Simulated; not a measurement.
## Optical response of a layer of TiO2 (model structure)

Aim: how much light one layer of TiO2 (model structure) absorbs, and at which energies. The structure is a model built here, which may or may not match a known phase. The cell given below was relaxed beforehand with the program.

Main program and level: unnamed code; DFT, PBE, plane-wave PAW, default files, scalar-relativistic, independent-particle optical response without local fields.

Most raw output is cut from this account.

## Step 1: The structure

The cell holds 3 atoms: 1 Ti and 2 O. Cell: a = 2.989 Å, b = 2.989 Å, c = 28.414 Å, α = 90.0°, β = 90.0°, γ = 120.0°. All S replaced by O in a single layer of TiS2. Vacuum lies along c.

## Step 2: Ground state and bands

First the ground state: is it a metal or has it a gap?

This step: DFT, PBE, plane-wave PAW, default files, scalar-relativistic, ground state.

input.yaml reads:

```yaml
crystal:
  lattice:
    - [2.9891944467, 0.0, 0.0]
    - [-1.4945972233, 2.5887183277, 0.0]
    - [0.0, 0.0, 28.4144892136]
  atoms:
    - { symbol: Ti, position: [0.0, 0.0, 0.3316529792] }
    - { symbol: O, position: [0.3333333333, 0.6666666667, 0.2976892038] }
    - { symbol: O, position: [0.6666666667, 0.3333333333, 0.3656167546] }
  periodic: [true, true, false]
kpoints:
  mp_grid: { grid: [10, 10, 1] }
  band_path:
    path:
      - [0.0, 0.0, 0.0]
      - [0.5, 0.0, 0.0]
      - [0.33333333, 0.33333333, 0.0]
      - [0.0, 0.0, 0.0]
    npoints: 20
scf:
  occupations: { method: fermi_dirac, width: 0.05 }
  n_extra_bands: 7
hamiltonian:
  xc: pbe
  pseudopotentials: { kind: paw }
output:
  forces: true
  stress: true
  populations: true
  write_bands: true
```

Started as:

```sh
> dft run input.yaml --threads 4 --pin off --max-ram 8192MiB --backend cpu --events-out ev --progress --plain --runs-dir out
```

It took 3 s on 4 threads of Intel Xeon 6975P-C (Granite Rapids), shared host; peak memory 0.56 GiB; 7.3 s of CPU time.

This step gave:

```
free energy                  : -3638.3184 eV
Fermi energy                 : -6.898 eV
gap by band count            : 2.720 eV
electrons                    : 24
symmetry operations          : 12
gap on the k-mesh            : 2.720 eV
gap on the path              : 2.706 eV
least direct gap on the path : 2.891 eV
```

There is a gap, 2.71 eV on the path, so no carriers' term is needed.

Electronic bands along the path, in eV, zero at the Fermi level; v1 is the highest filled band, c1 the lowest empty one:

```
  point     v4     v3     v2     v1    c1    c2    c3    c4
      Γ  -5.01  -2.04  -1.57  -1.57  1.32  1.32  3.02  5.50
halfway  -4.38  -3.42  -2.39  -1.44  1.71  2.17  2.74  4.53
      M  -3.94  -3.08  -2.60  -2.04  1.56  2.35  2.42  4.93
halfway  -3.39  -3.33  -2.88  -2.14  1.63  2.43  2.50  4.93
      K  -4.16  -2.83  -2.83  -2.46  1.53  2.59  2.59  4.89
halfway  -4.23  -3.30  -2.89  -1.41  2.01  2.14  2.62  4.67
      Γ  -5.01  -2.04  -1.57  -1.57  1.32  1.32  3.02  5.50
```

## Step 3: Spectrum

The spectrum is a sum over vertical transitions between filled and empty bands at the fixed density, so many empty bands are needed.

This step: DFT, PBE, plane-wave PAW, default files, scalar-relativistic, independent-particle optical response without local fields.

input.yaml, the sections that differ from step 2:

```yaml
kpoints:
  mp_grid: { grid: [10, 10, 1] }
scf:
  occupations: { method: fixed }
output:
  optics:
    e_range: [0, 20]
    de: 0.05
    sigma: 0.1
    nscf_kmesh: { grid: [18, 18, 1] }
    bands: { spectra_wanted_up_to: 20 }
# crystal, hamiltonian: as in step 2
```

Elapsed: 18 s, on 4 threads; peak memory 1.1 GiB; 52 s of CPU time.

Read-outs, printed or worked out from the files:

```
static polarisability along x                         : 2.303 Å
onset (0.5 % absorbance, or the direct gap if higher) : 2.891 eV
strongest absorbance peak                             : 7.161 eV
peak absorbance                                       : 18.14 %
least direct gap on the mesh                          : 2.891 eV
bands summed                                          : 61
spectra valid up to                                   : 26.72 eV
program's estimate of the k-sum error in Im epsilon   : 0.09 %
electrons in the f-sum                                : 13.24
```

The absorbance of the free sheet, E ∥ x or y has structure finer than the step of the table below, so its rows give means over 0.5 eV, whole bins alone (the curve runs from 0 to 20 eV). Peaks (eV: height): 3.70: 7.12, 4.40: 12.9, 5.50: 9.51, 6.05: 16.6, 7.15: 18.1, 7.95: 15.8, 9.75: 8.50.

Absorbance of the free sheet, E ∥ x or y against photon energy; means over each step:

```
photon energy (eV)  absorbance of the free sheet, E ∥ x or y (%)
               2.0                                             0
               2.5                                       0.00472
               3.0                                          2.66
               3.5                                          6.04
               4.0                                          5.63
               4.5                                          10.1
               5.0                                          6.99
               5.5                                          6.93
               6.0                                          10.8
               6.5                                          13.0
               7.0                                          16.4
               7.5                                          10.8
               8.0                                          10.9
               8.5                                          4.57
               9.0                                          4.29
               9.5                                          4.45
              10.0                                          3.73
              10.5                                          1.14
              11.0                                         0.971
              11.5                                          1.09
              12.0                                          1.22
              12.5                                          1.41
              13.0                                          1.70
              13.5                                          2.15
              14.0                                          2.54
              14.5                                          3.02
              15.0                                          3.88
              15.5                                          3.95
              16.0                                          4.23
              16.5                                          4.74
              17.0                                          4.37
              17.5                                          5.28
              18.0                                          5.53
              18.5                                          5.25
              19.0                                          6.31
              19.5                                          5.09
```

The Im polarisability per area, E ∥ x or y has structure finer than the step of the table below, so its rows give means over 0.5 eV, whole bins alone (the curve runs from 0 to 20 eV). Peaks (eV: height): 3.65: 3.29, 4.40: 5.31, 5.50: 3.01, 6.05: 5.21, 7.15: 4.93, 7.95: 3.76, 9.75: 1.50.

Table of Im polarisability per area, E ∥ x or y by photon energy; means over each step:

```
photon energy (eV)  Im polarisability per area, E ∥ x or y (Å)
               2.0                                           0
               2.5                                     0.00271
               3.0                                        1.41
               3.5                                        2.89
               4.0                                        2.35
               4.5                                        3.99
               5.0                                        2.37
               5.5                                        2.14
               6.0                                        3.26
               6.5                                        3.64
               7.0                                        4.45
               7.5                                        2.58
               8.0                                        2.48
               8.5                                       0.886
               9.0                                       0.790
               9.5                                       0.774
              10.0                                       0.620
              10.5                                       0.174
              11.0                                       0.140
              11.5                                       0.151
              12.0                                       0.162
              12.5                                       0.179
              13.0                                       0.209
              13.5                                       0.256
              14.0                                       0.292
              14.5                                       0.338
              15.0                                       0.422
              15.5                                       0.417
              16.0                                       0.434
              16.5                                       0.473
              17.0                                       0.422
              17.5                                       0.500
              18.0                                       0.511
              18.5                                       0.471
              19.0                                       0.558
              19.5                                       0.432
```

The Re polarisability per area, E ∥ x or y by photon energy:

photon energy (eV), Re polarisability per area, E ∥ x or y (Å) and a bar from the least value:
```
      0.0       2.30 ####################
      0.5       2.33 ####################
      1.0       2.40 #####################
      1.5       2.54 #####################
      2.0       2.80 ######################
      2.5       3.36 #########################
      3.0       4.57 ##############################
      3.5       3.32 #########################
      4.0       2.87 #######################
      4.5       0.30 ############
      5.0       1.18 ###############
      5.5       1.33 ################
      6.0       3.42 #########################
      6.5       0.63 #############
      7.0      -0.01 ##########
      7.5      -2.12 #
      8.0      -2.37 
      8.5      -1.43 ####
      9.0      -1.41 ####
      9.5      -0.72 #######
     10.0      -1.29 #####
     10.5      -0.86 #######
     11.0      -0.53 ########
     11.5      -0.39 #########
     12.0      -0.26 #########
     12.5      -0.15 ##########
     13.0      -0.08 ##########
     13.5       0.00 ##########
     14.0       0.03 ##########
     14.5       0.07 ###########
     15.0       0.04 ##########
     15.5       0.03 ##########
     16.0       0.03 ##########
     16.5       0.03 ##########
     17.0       0.02 ##########
     17.5      -0.01 ##########
     18.0      -0.05 ##########
     18.5      -0.07 ##########
     19.0      -0.12 ##########
     19.5      -0.04 ##########
     20.0      -0.20 #########
```

## Step 4: Static response with local fields

A static field by perturbation theory: the induced potential is included, and the Born charges come with it.

This step: DFT, PBE, plane-wave PAW, default files, scalar-relativistic, static field response by perturbation theory with local fields.

input.yaml, as its differences from that of step 3:

```diff
@@ -17,8 +17,2 @@
   pseudopotentials: { kind: paw }
-output:
-  optics:
-    e_range: [0, 20]
-    de: 0.05
-    sigma: 0.1
-    nscf_kmesh: { grid: [18, 18, 1] }
-    bands: { spectra_wanted_up_to: 20 }
+dielectric: {}
```

It took 20 s on 4 threads; peak memory 0.9 GiB.

Read-outs, printed or worked out from the files:

* static polarisability along x: 2.265 Å

Polarisability per area with local fields (Å):

```
2.26 0.00 0.00
0.00 2.26 0.00
0.00 0.00 0.24
```

Diagonal elements. Born, by row:

| atom | Z*xx (e) | Z*yy (e) | Z*zz (e) |
| --- | --- | --- | --- |
| Ti1 | 7.03 | 7.03 | 0.698 |
| O2 | -3.515 | -3.515 | -0.349 |
| O3 | -3.515 | -3.515 | -0.349 |

The principal values of the polarisability per area with local fields are 0.24, 2.26 and 2.26 Å.

## Step 5: Summary of results

| Property | Result |
| --- | --- |
| gap on the path | 2.71 eV |
| least direct gap on the path | 2.89 eV |
| static polarisability along x | 2.30 Å |
| onset (0.5 % absorbance, or the direct gap if higher) | 2.89 eV |
| strongest absorbance peak | 7.16 eV |
| peak absorbance | 18.1 % |
| static polarisability along x (static response with local fields) | 2.26 Å |

**Reading.** At this level (PBE, independent particles) the TiO2 sheet has a static in-plane polarisability of 2.30 Å (2.26 Å with local fields) and absorbs 0.0 % of green light at normal incidence. The gap is indirect (2.71 eV), so absorption without phonons can begin only at the direct gap of 2.89 eV. Lines 0.1 eV wide carry a tail of absorption under the direct gap, past the threshold already at 2.82 eV. In the base run the highest peak of the absorbance is 18.1 % of normally incident light, at 7.16 eV (E ∥ x, up to 20 eV). With local fields and the functional's kernel the static response is 2.26 against 2.30 for independent particles (-2 %). In the base spectrum excitons and phonon-assisted transitions are missing, and so are local fields; PBE gaps are as a rule too small, which pulls the onset down and the polarisability up. In the base run ε includes the program's bounded estimate of what the bands above those summed add. In the base run the cell is 28.4 Å high, and the in-plane polarisability is (ε − 1) times that height over 4π; a run in another cell uses its own height.

[Logs are printed without paths, hosts, clocks, repeated set-up lines and the standing remarks that a program may print on its own settings, such as how far it seeks lower states.]

[Hosts, paths, dates, database ids (printed as entryN), source tags and the programs' standing remarks are cut or masked in the printed files.]
